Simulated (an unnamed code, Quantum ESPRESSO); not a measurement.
# RbH (Fm-3m): a worked LO-TO splitting

How high does the longitudinal optical mode of RbH (Fm-3m) lie, given the transverse one, the Born charge and ε∞?

Calculated with Quantum ESPRESSO 8.0 development, patched; DFT LDA, scalar-relativistic, plane waves, PseudoDojo norm-conserving pseudopotentials.

The database entry behind the starting cell differs from later determinations by our own check (0.1 to 0.3 % short, probably kX units), so it need not match the best structure at ambient conditions.

### 1. The relaxed structure

It takes space group Fm-3m (No. 225, cubic). The conventional cell has a = 5.787 Å, b = 5.787 Å, c = 5.787 Å, α = 90.00°, β = 90.00°, γ = 90.00°. Nearest to Rb lie 6 H at 2.89 Å. Nearest to H lie 6 Rb at 2.89 Å. Farther neighbours are not listed.

Structure file:

```cif
data_structure
_symmetry_space_group_name_H-M 'Fm-3m'
_symmetry_Int_Tables_number 225
_cell_length_a 5.7865
_cell_length_b 5.7865
_cell_length_c 5.7865
_cell_angle_alpha 90.000
_cell_angle_beta 90.000
_cell_angle_gamma 90.000
_cell_volume 193.75
loop_
_atom_site_label
_atom_site_type_symbol
_atom_site_symmetry_multiplicity
_atom_site_Wyckoff_symbol
_atom_site_fract_x
_atom_site_fract_y
_atom_site_fract_z
_atom_site_occupancy
Rb1 Rb 4 a 0.00000 0.00000 0.00000 1
H1 H 4 b 0.00000 0.50000 0.00000 1
```

This is the cell after its relaxation at this level of theory, not the database cell from which that began.

### 2. What the response run gave

A linear-response run on the relaxed cell, with the response to an electric field; only its zone-centre results are used. Cutoff 74 Ry, k mesh 8×8×8.

The program printed:

```text
[banners, grids, parts of the stress and lines that vanish by symmetry left out]
Program PHONON v.8.0dev
     Dynamical matrices for q-points given in input
     (   1q-points):
[...]
Exchange-correlation= PW
                           (   1   4   0   0   0   0   0)
[...]
kinetic-energy cut-off    =      74.0000  Ry
     charge density cut-off    =     296.0000  Ry
     convergence threshold     =      1.0E-18
[...]
Exchange-correlation= PW
                           (   1   4   0   0   0   0   0)
[...]
q = (   0.0000000   0.0000000   0.0000000 )
     49 Sym.Ops. (with q -> -q+G )
     G cutoff =  448.2624  (  27989 G-vectors)     FFT grid: ( 45, 45, 45)
     number of k points=    29
[...]
Mode symmetry, O_h (m-3m)  point group:
[...]
Dielectric constant
[...]
End of electric fields calculation
          Dielectric constant in cartesian axis
          (       3.140105148      -0.000000000      -0.000000000 )
          (      -0.000000000       3.140105148       0.000000000 )
          (      -0.000000000       0.000000000       3.140105148 )
          Effective charges (d Force / dE) in cartesian axis without acoustic sum rule applied (asr)
           atom    1  Rb    Mean Z*:        1.03138
      Ex  (        1.03138        0.00000       -0.00000 )
      Ey  (        0.00000        1.03138        0.00000 )
      Ez  (       -0.00000        0.00000        1.03138 )
           atom    2  H     Mean Z*:       -1.03147
      Ex  (       -1.03147        0.00000        0.00000 )
      Ey  (        0.00000       -1.03147       -0.00000 )
      Ez  (        0.00000       -0.00000       -1.03147 )
          Effective charges Sum: Mean:       -0.00009
[...]
Effective charges (d Force / dE) in cartesian axis with asr applied:
           atom    1  Rb    Mean Z*:        1.03142
[...]
atom    2  H     Mean Z*:       -1.03142
[...]
Dielectric constant from finite-differences
          (       3.140162816       0.000000000       0.000000000 )
          (       0.000000000       3.140162816      -0.000000000 )
          (       0.000000000      -0.000000000       3.140162816 )
[...]
(       0.000000000      -0.000000000       0.000000000 )
          (      -0.000000000      -0.000000000       0.000000000 )
          (       0.000000000       0.000000000       0.000000000 )
          (       0.000000000      -0.000000000       0.000000000 )
          (       0.000000000       0.000000000      -0.000000000 )
          (       0.000000000      -0.000000000       0.000000000 )
          (       0.000000000       0.000000000      -0.000000000 )
          (      -0.000000000      -0.000000000       0.000000000 )
[...]
(       0.000000000      -0.000000000       0.000000000 )
          (       0.000000000       0.000000000       0.000000000 )
          (      -0.000000000      -0.000000000      -0.000000000 )
          (      -0.000000000      -0.000000000      -0.000000000 )
          (      -0.000000000      -0.000000000      -0.000000000 )
[...]
Representation #   1 modes #   1   2   3
[...]
End of self-consistent calculation
     Convergence has been achieved
     Representation #   2 modes #   4   5   6
[...]
End of self-consistent calculation
     Convergence has been achieved
[...]
Dielectric constant in cartesian axis
          (       3.140105148      -0.000000000      -0.000000000 )
          (      -0.000000000       3.140105148       0.000000000 )
          (      -0.000000000       0.000000000       3.140105148 )
          Effective charges (d Force / dE) in cartesian axis without acoustic sum rule applied (asr)
           atom    1  Rb    Mean Z*:        1.03138
      Ex  (        1.03138        0.00000       -0.00000 )
      Ey  (        0.00000        1.03138        0.00000 )
      Ez  (       -0.00000        0.00000        1.03138 )
           atom    2  H     Mean Z*:       -1.03147
      Ex  (       -1.03147        0.00000        0.00000 )
      Ey  (        0.00000       -1.03147       -0.00000 )
      Ez  (        0.00000       -0.00000       -1.03147 )
          Effective charges Sum: Mean:       -0.00009
[...]
Effective charges (d Force / dE) in cartesian axis with asr applied:
           atom    1  Rb    Mean Z*:        1.03142
[...]
atom    2  H     Mean Z*:       -1.03142
[...]
q = (    0.000000000   0.000000000   0.000000000 )
[...]
freq (    1) =      -0.012885 [THz] =      -0.429811 [cm-1]
     freq (    2) =      -0.012885 [THz] =      -0.429811 [cm-1]
     freq (    3) =      -0.012885 [THz] =      -0.429811 [cm-1]
     freq (    4) =      14.460258 [THz] =     482.342282 [cm-1]
     freq (    5) =      14.460258 [THz] =     482.342282 [cm-1]
     freq (    6) =      14.460258 [THz] =     482.342282 [cm-1]
[...]
Mode symmetry, O_h (m-3m)  point group:
     freq (   1-   3) =         -0.4  [cm-1]   --> T_1u G_15  G_4- I
     freq (   4-   6) =        482.3  [cm-1]   --> T_1u G_15  G_4- I

   JOB DONE.
```

| quantity | value |
| --- | --- |
| cell volume Ω (Å³) | 48.438 |
| mass of Rb (u) | 85.468 |
| mass of H (u) | 1.008 |
| Born charge of Rb, raw (e) | 1.031 |
| Born charge of H, raw (e) | -1.032 |
| ε∞ | 3.140 |
| ω(TO) after the sum rule (cm⁻¹) | 482.4 |

### 3. The calculation

The charges must sum to zero over the cell; taking off their mean, 0.000 e, leaves Z* = 1.031 e on Rb. In the polar mode Rb moves against H, so the reduced mass is μ = 85.47 × 1.01 / 86.48 = 0.996 u.

A longitudinal wave builds up a field that adds to the restoring force: ω(LO)² = ω(TO)² + 4π Z*² / (μ Ω ε∞), in Hartree atomic units. With μ = 1816 electron masses and Ω = 326.88 bohr³ the second term is 7.1721e-06 Ha², or 345476 cm⁻² (1 Ha = 219474.6 cm⁻¹).

So ω(LO) = √(232671 + 345476) = 760.4 cm⁻¹, and by the Lyddane-Sachs-Teller relation ε₀ = ε∞ (ω(LO)/ω(TO))² = 7.80.

### 4. Check against the program

The analysis program adds the same non-analytic term to the full matrix, here for q along (1 0 0).

The program printed:

```text
[banner, memory and clock lines left out]
Program DYNMAT v.8.0dev

     Reading Dynamical Matrix from file g.dyn
     ...Force constants read
     ...epsilon and Z* read
     ...Raman cross sections read

     Polarizability (A^3 units)
     multiply by 0.583646 for Clausius-Mossotti correction (not under assume_isolated = 'mt')
         8.249243   -0.000000   -0.000000
        -0.000000    8.249243    0.000000
        -0.000000    0.000000    8.249243

     IR activities are in (D/A)^2/amu units

# mode   [cm-1]    [THz]      IR
    1     -0.00   -0.0000    0.0000
    2      0.00    0.0000    0.0000
    3      0.00    0.0000    0.0000
    4    482.36   14.4607   24.6362
    5    482.36   14.4607   24.6362
    6    760.35   22.7946   24.6362
```

ε₀ comes from the program's run without a direction of q.

| quantity | by hand | program |
| --- | --- | --- |
| ω(LO) (cm⁻¹) | 760.4 | 760.4 |
| ε₀ | 7.80 | 7.80 |

### 5. Results

```yaml
to_mode: 482.4 cm⁻¹
lo_mode: 760.4 cm⁻¹
static_dielectric_constant: 7.802
```

In words: The LO mode of RbH (Fm-3m) lies at 760 cm⁻¹, 278 cm⁻¹ above the TO mode; the formula meets the program within 0.1 cm⁻¹, as it must for a cubic crystal with one polar mode. ω(LO)² − ω(TO)² goes with Z*²/ε∞: an error of 5 % in ε∞ would move the LO mode by 10.9 cm⁻¹, and semilocal functionals tend to overestimate ε∞. These are harmonic values at zero temperature, at the volume of this functional, for the structure held cubic; stability elsewhere in the zone is no part of this calculation.

Wall times in the study that this comes from, which may hold more runs than are used here (LDA, RbH, 2 atoms, k-mesh 8×8×8, cutoff 74 Ry), on shared hosts:

| program | run | hardware | runs | wall time |
| --- | --- | --- | --- | --- |
| Quantum ESPRESSO's pw.x | SCF | 2 MPI ranks of Intel Xeon Platinum 8488C (Sapphire Rapids) | 1 | 7.3 s |
| Quantum ESPRESSO's ph.x | phonons by linear response | 2 MPI ranks of Intel Xeon Platinum 8488C (Sapphire Rapids) | 1 | 4.4 min |
| Quantum ESPRESSO's dynmat.x | zone-centre modes, IR and Raman | 1 thread of Intel Xeon Platinum 8488C (Sapphire Rapids) | 2 | 0.75 to 0.83 s each |

Each time is that of one step. Some steps read the files of earlier runs, which need not all be listed here.

[Host names and launcher messages were left out of these logs when they were recorded.]

[Logs are printed without paths, hosts, clocks, repeated set-up lines and the standing remarks that a program may print on its own settings, such as how far it seeks lower states.]

[Hosts, paths, dates, database ids (printed as entryN), source tags and the programs' standing remarks are cut or masked in the printed files.]
